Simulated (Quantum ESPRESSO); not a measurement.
# BaF2 (Frankdicksonite): potentials for phonons, part 3 of 3

Wanted: the same phonon run on BaF2 (Frankdicksonite) at several levels.

Quantum ESPRESSO 7.5; DFT LDA, scalar-relativistic, plane waves, PseudoDojo norm-conserving pseudopotentials.

So far, mean static dielectric tensor (ions relaxed, fixed cell): step 6 (zone-centre analysis) 7.43.

## 8. Relaxing the cell and atoms, LDA, JTH PAW

Each level has its own equilibrium cell, and frequencies belong to that cell.

The potential files change with the level, under the same file names as before.

This step: DFT LDA, scalar-relativistic, plane waves, JTH PAW pseudopotentials (Quantum ESPRESSO 7.5).

relax.in reads:

```
 &control
    calculation='vc-relax',
    prefix='x',
    outdir='./tmp',
    pseudo_dir='./pseudo',
    tprnfor=.true.,
    tstress=.true.,
    forc_conv_thr=2.0d-05,
    etot_conv_thr=1.0d-07,
    nstep=40,
 /
 &system
    ibrav=0,
    nat=3,
    ntyp=2,
    ecutwfc=50.0,
    ecutrho=250.0,
    occupations='fixed',
    nbnd=14,
 /
 &electrons
    conv_thr=1.0d-11,
    mixing_beta=0.7,
    electron_maxstep=100,
 /
 &ions
 /
 &cell
    press_conv_thr=0.2,
 /
ATOMIC_SPECIES
 Ba    137.3270  Ba.upf
 F      18.9984  F.upf
CELL_PARAMETERS angstrom
    -3.029992241    0.000000000    3.029992241
     0.000000000    3.029992241    3.029992241
    -3.029992241    3.029992241    0.000000000
ATOMIC_POSITIONS crystal
 Ba     0.000000000   0.000000000   0.000000000
 F      0.750000000   0.750000000   0.750000000
 F      0.250000000   0.250000000   0.250000000
K_POINTS automatic
 8 8 8 0 0 0
```

Command:

```console
$ OMP_NUM_THREADS=1 mpirun -n 8 pw.x -nk 8 -in relax.in > relax.out
```

Log:

```text
[banners, grids, parts of the stress and lines that vanish by symmetry left out]
[banner, memory and clock lines left out]
Program PWSCF v.7.5

[...]
kinetic-energy cutoff     =      50.0000  Ry
     charge density cutoff     =     250.0000  Ry
     scf convergence threshold =      1.0E-11
[...]
energy convergence thresh.=      1.0E-07
     force convergence thresh. =      2.0E-05
     press convergence thresh. =      2.0E-01
     Exchange-correlation= SLA PW NOGX NOGC
                           (   1   4   0   0   0   0   0)
[...]
48 Sym. Ops., with inversion, found
[...]
number of k points=    29
[...]
End of self-consistent calculation
[...]
highest occupied, lowest unoccupied level (ev):     3.5155   10.1827
!    total energy              =    -540.63776103 Ry
[...]
convergence has been achieved in  12 iterations
[...]
charge density cutoff     =     250.0000  Ry
     scf convergence threshold =      1.0E-13
[...]
press convergence thresh. =      2.0E-01
     Exchange-correlation= SLA PW NOGX NOGC
                           (   1   4   0   0   0   0   0)
[...]
48 Sym. Ops., with inversion, found
[...]
number of k points=    29
[...]
End of self-consistent calculation
[...]
highest occupied, lowest unoccupied level (ev):     3.4623   10.1096
!    total energy              =    -540.63783921 Ry
[...]
convergence has been achieved in  16 iterations
[...]
atom    1 type  1   force =    -0.00000000   -0.00000000    0.00000000
     atom    2 type  2   force =    -0.00000000   -0.00000000   -0.00000000
     atom    3 type  2   force =     0.00000000    0.00000000    0.00000000
     Total force =     0.000000     Total SCF correction =     0.000000
[...]
total   stress  (Ry/bohr**3)                   (kbar)     P=       -0.11
[...]
XML data file, charge density, pseudopotentials, collected wavefunctions
```

It took 24 s on 8 MPI ranks of Intel Xeon at 2.70GHz, shared host.

The steps of the relaxation:

```
step  energy less that of the first step (eV)  largest force (eV/Å)  pressure (GPa)  volume (Å³)
   1                                   0.0000                0.0000            0.36        55.64
   2                                  -0.0002                0.0000            0.23        55.74
   3                                  -0.0003                0.0000            0.08        55.85
   4                                  -0.0003                0.0000            0.00        55.92
   5                                  -0.0003                0.0000            0.00        55.92
   6                                  -0.0011                0.0000           -0.01        55.92
```

```
conventional cell, symmetrised  before  after  change
                         a (Å)   6.060  6.070  +0.2 %
                         b (Å)   6.060  6.070  +0.2 %
                         c (Å)   6.060  6.070  +0.2 %
              volume (Å³/atom)   18.55  18.64  +0.5 %
```

Final coordinates:

```
CELL_PARAMETERS angstrom
-3.03510 0.00000 3.03510
0.00000 3.03510 3.03510
-3.03510 3.03510 0.00000
ATOMIC_POSITIONS crystal
Ba 0.00000 0.00000 0.00000
F 0.75000 0.75000 0.75000
F 0.25000 0.25000 0.25000
```

This step gave:

* volume per atom: 18.64 Å³
* pressure: -0.01100 GPa
* gap on the k-mesh: 6.647 eV

The volume changes by +0.5 % from the cell with which this run began.

## 9. Self-consistent run for the response, LDA, JTH PAW

scf.in reads:

```
 &control
    calculation='scf',
    prefix='x',
    outdir='./tmp',
    pseudo_dir='./pseudo',
    tprnfor=.true.,
    tstress=.true.,
 /
 &system
    ibrav=0,
    nat=3,
    ntyp=2,
    ecutwfc=50.0,
    ecutrho=250.0,
    occupations='fixed',
    nbnd=14,
 /
 &electrons
    conv_thr=1.0d-12,
    mixing_beta=0.7,
    electron_maxstep=100,
 /
ATOMIC_SPECIES
 Ba    137.3270  Ba.upf
 F      18.9984  F.upf
CELL_PARAMETERS angstrom
    -3.035095075    0.000000000    3.035095075
     0.000000000    3.035095075    3.035095075
    -3.035095075    3.035095075    0.000000000
ATOMIC_POSITIONS crystal
 Ba     0.000000000   0.000000000   0.000000000
 F      0.750000000   0.750000000   0.750000000
 F      0.250000000   0.250000000   0.250000000
K_POINTS automatic
 8 8 8 0 0 0
```

Command:

```console
$ OMP_NUM_THREADS=1 mpirun -n 8 pw.x -nk 8 -in scf.in > scf.out
```

Log:

```text
[banners, grids, parts of the stress and lines that vanish by symmetry left out]
[banner, memory and clock lines left out]
Program PWSCF v.7.5

[...]
kinetic-energy cutoff     =      50.0000  Ry
     charge density cutoff     =     250.0000  Ry
     scf convergence threshold =      1.0E-12
[...]
Exchange-correlation= SLA PW NOGX NOGC
                           (   1   4   0   0   0   0   0)
[...]
48 Sym. Ops., with inversion, found
[...]
number of k points=    29
[...]
End of self-consistent calculation
[...]
highest occupied, lowest unoccupied level (ev):     3.4623   10.1096
!    total energy              =    -540.63783921 Ry
[...]
convergence has been achieved in  12 iterations
[...]
atom    1 type  1   force =    -0.00000000   -0.00000000   -0.00000000
     atom    2 type  2   force =     0.00000000    0.00000000    0.00000000
     atom    3 type  2   force =     0.00000000    0.00000000    0.00000000
     Total force =     0.000000     Total SCF correction =     0.000000
[...]
total   stress  (Ry/bohr**3)                   (kbar)     P=       -0.10
[...]
XML data file, charge density, pseudopotentials, collected wavefunctions
```

It took 6.1 s on 8 MPI ranks.

Numbers from this step:

```
pressure : -0.01 GPa
```

## 10. Linear response at Γ, LDA, JTH PAW

It starts from a fresh copy of the ground state of step 9.

ph.in reads:

```
phonons
 &inputph
    prefix='x',
    outdir='./tmp',
    fildyn='g.dyn',
    tr2_ph=1.0d-18,
    epsil=.true.,
 /
0.000000000000 0.000000000000 0.000000000000
```

Command:

```console
$ OMP_NUM_THREADS=1 mpirun -n 8 ph.x -nk 8 -in ph.in > ph.out
```

Log:

```text
[banners, grids, parts of the stress and lines that vanish by symmetry left out]
[banner, memory and clock lines left out]
Program PHONON v.7.5

[...]
Exchange-correlation= PW
                           (   1   4   0   0   0   0   0)
[...]
kinetic-energy cut-off    =      50.0000  Ry
     charge density cut-off    =     250.0000  Ry
     convergence threshold     =      1.0E-18
[...]
Exchange-correlation= PW
                           (   1   4   0   0   0   0   0)
[...]
q = (   0.0000000   0.0000000   0.0000000 )
     49 Sym.Ops. (with q -> -q+G )
     G cutoff =  416.6320  (  25125 G-vectors)     FFT grid: ( 45, 45, 45)
     G cutoff =  333.3056  (  18053 G-vectors)  smooth grid: ( 40, 40, 40)
     number of k points=    29
[...]
Mode symmetry, O_h (m-3m)  point group:
[...]
Dielectric constant
[...]
End of electric fields calculation
          Dielectric constant in cartesian axis
[...]
Effective charges Sum: Mean:       -0.00237
[...]
Effective charges (d Force / dE) in cartesian axis with asr applied:
           atom    1  Ba    Mean Z*:        2.60757
[...]
atom    2  F     Mean Z*:       -1.30378
[...]
atom    3  F     Mean Z*:       -1.30378
[...]
q = (    0.000000000   0.000000000   0.000000000 )
[...]
freq (    1) =       0.069193 [THz] =       2.308032 [cm-1]
     freq (    2) =       0.069193 [THz] =       2.308032 [cm-1]
     freq (    3) =       0.069193 [THz] =       2.308032 [cm-1]
     freq (    4) =       6.198226 [THz] =     206.750557 [cm-1]
     freq (    5) =       6.198226 [THz] =     206.750557 [cm-1]
     freq (    6) =       6.198226 [THz] =     206.750557 [cm-1]
     freq (    7) =       7.868995 [THz] =     262.481428 [cm-1]
     freq (    8) =       7.868995 [THz] =     262.481428 [cm-1]
     freq (    9) =       7.868995 [THz] =     262.481428 [cm-1]
[...]
Mode symmetry, O_h (m-3m)  point group:
     freq (   1-   3) =          2.3  [cm-1]   --> T_1u G_15  G_4- I
     freq (   4-   6) =        206.8  [cm-1]   --> T_1u G_15  G_4- I
     freq (   7-   9) =        262.5  [cm-1]   --> T_2g G_25' G_5+ R
```

It took 90 s on 8 MPI ranks; 12 min of CPU time.

Read from the output:

* miss of the charge sum rule: 0.002360 e
* largest acoustic frequency at the zone centre before the sum rule: 2.31 cm⁻¹
* highest optical zone-centre mode (no LO-TO term): 262.5 cm⁻¹
* lowest optical zone-centre mode: 206.8 cm⁻¹
* mean high-frequency dielectric constant: 2.446
* largest Born charge in size (third of the trace): 2.607 e

Born charge (rows field, columns displacement), before the sum rule (e), principal values of the symmetric part by kind of site:

```
atom  atoms with these values    low  middle   high   mean
 Ba1                        1   2.61    2.61   2.61   2.61
  F2                        2  -1.30   -1.30  -1.30  -1.30
```

In full for F2:

```
-1.30  0.00  0.00
 0.00 -1.30  0.00
 0.00  0.00 -1.30
```

The acoustic modes at Γ come out as far as 2.3 cm⁻¹ from zero, where they should vanish, a small numerical error; the Born charges miss their sum rule by 0.0024 e, which is good.

## 11. Modes with the sum rule, LDA, JTH PAW

dynmat.in reads:

```
 &input
    fildyn='g.dyn',
    asr='simple',
    fileig='dynmat.eig',
    lperm=.true.,
 /
```

Command:

```console
$ dynmat.x -in dynmat.in > dynmat.out
```

Log:

```text
[banners, grids, parts of the stress and lines that vanish by symmetry left out]
[banner, memory and clock lines left out]
Program DYNMAT v.7.5

     Reading Dynamical Matrix from file g.dyn
     ...Force constants read
     ...epsilon and Z* read
     A direction for q was not specified:TO-LO splitting will be absent

     Polarizability (A^3 units)
     multiply by 0.674836 for Clausius-Mossotti correction
         6.432240   -0.000000   -0.000000
        -0.000000    6.432240    0.000000
[...]
IR activities are in (D/A)^2/amu units

# mode   [cm-1]    [THz]      IR
    1      0.00    0.0000    0.0000
    2      0.00    0.0000    0.0000
[...]
8    262.44    7.8677    0.0000
    9    262.44    7.8677    0.0000

Electronic dielectric permittivity tensor (relative, adimensional)
[...]
... with zone-center polar mode contributions
[...]
0.000000    7.150619   -0.000000
         0.000000   -0.000000    7.150619

[end of the log left out, with the tail of the file of modes that dynmat.x writes under the same name]
```

The job ended after 0.66 s (1 thread).

This step gave:

- highest optical zone-centre mode (no LO-TO term): 262.4 cm⁻¹
- lowest optical zone-centre mode: 206.7 cm⁻¹
- mean static dielectric constant: 7.151

Unit eigenvectors of the mass-weighted matrix after the sum rule; no LO-TO term. The modes at Γ (shares of kinetic energy by element, %):

```
mode  frequency (cm⁻¹)  symmetry  Ba %  F %
   1               0.0  acoustic    78   22
   2               0.0  acoustic    78   22
   3               0.0  acoustic    78   22
   4             206.7       T1u    22   78
   5             206.7       T1u    22   78
   6             206.7       T1u    22   78
   7             262.4       T2g     0  100
   8             262.4       T2g     0  100
   9             262.4       T2g     0  100
```

With LDA and JTH PAW the highest optical mode lies at 262 cm⁻¹, +1.4 % from the first level, in a cell 0.5 % larger.

## 12. The ladder

Simple sum rule. Levels:

```
functional                  potentials  ecutwfc (Ry)  k mesh  volume (Å³/atom)  pressure (GPa)  gap (eV)  optical mode 1 (cm⁻¹)  optical mode 2 (cm⁻¹)  optical mode 3 (cm⁻¹)  optical mode 4 (cm⁻¹)  optical mode 5 (cm⁻¹)  optical mode 6 (cm⁻¹)  mean ε∞  CPU time (s)
       LDA  PseudoDojo norm-conserving            84   8x8x8             18.55           -0.01     6.712                  202.2                  202.2                  202.2                  258.7                  258.7                  258.7    2.449          2045
       LDA                     JTH PAW            50   8x8x8             18.64           -0.01     6.647                  206.7                  206.7                  206.7                  262.4                  262.4                  262.4    2.446         756.1
```

## 13. Outcome

| Property | Result |
| --- | --- |
| space group after relaxation | Fm-3m |
| volume per atom | 18.5 Å³ |
| gap on the k-mesh | 6.71 eV |
| highest optical zone-centre mode (no LO-TO term) | 258.7 cm⁻¹ |
| lowest optical zone-centre mode | 202.2 cm⁻¹ |
| highest mode moved by the LO-TO term | 352.1 cm⁻¹ |
| mean high-frequency dielectric constant | 2.45 |
| largest Born charge in size (third of the trace) | 2.62 e |
| mean static dielectric constant | 7.43 |
| imaginary optical modes at the zone centre, first level (no q mesh in this session) | none |
| highest listed optical mode, LDA with PseudoDojo NC | 258.7 cm⁻¹ |
| highest listed optical mode, LDA with JTH PAW | 262.4 cm⁻¹ |

**Reading.** Counted from their means, the levels span 0.5 % in volume and 1.4 % in the highest listed mode, with one functional throughout. Left out of this account: PBE+D3(BJ) with GBRV ultrasoft, since it is gradient-corrected and no frozen-mode check or second program bears its response out; PBE with PseudoDojo NC, since it is gradient-corrected and no frozen-mode check or second program bears its response out; Wu-Cohen GGA with GBRV ultrasoft, since it is gradient-corrected and no frozen-mode check or second program bears its response out; vdW-DF-cx with GBRV ultrasoft, since it is gradient-corrected and no frozen-mode check or second program bears its response out. What is said of the levels holds for those shown. At the LDA level the optical modes of BaF2 (Frankdicksonite) at the zone centre (no LO-TO term) run from 202 to 259 cm⁻¹. Along the directions run, the highest mode that the macroscopic field moves lies at 352 cm⁻¹. Lattice motion raises the mean dielectric constant from 2.449 to 7.429. The Born charge of F is -1.309 e against a formal charge of -1, somewhat above it. Of the 6 optical modes, 3 are infrared active alone and 3 are Raman active alone; inversion symmetry keeps the two sets apart. These are harmonic frequencies at zero temperature: anharmonic shifts and linewidths and thermal expansion are left out. Spin-orbit coupling is left out, which can matter for the heavy elements here.

[Host names and launcher messages were left out of these logs when they were recorded.]

[Logs are printed without paths, hosts, clocks, repeated set-up lines and the standing remarks that a program may print on its own settings, such as how far it seeks lower states.]

[Hosts, paths, dates, database ids (printed as entryN), source tags and the programs' standing remarks are cut or masked in the printed files.]
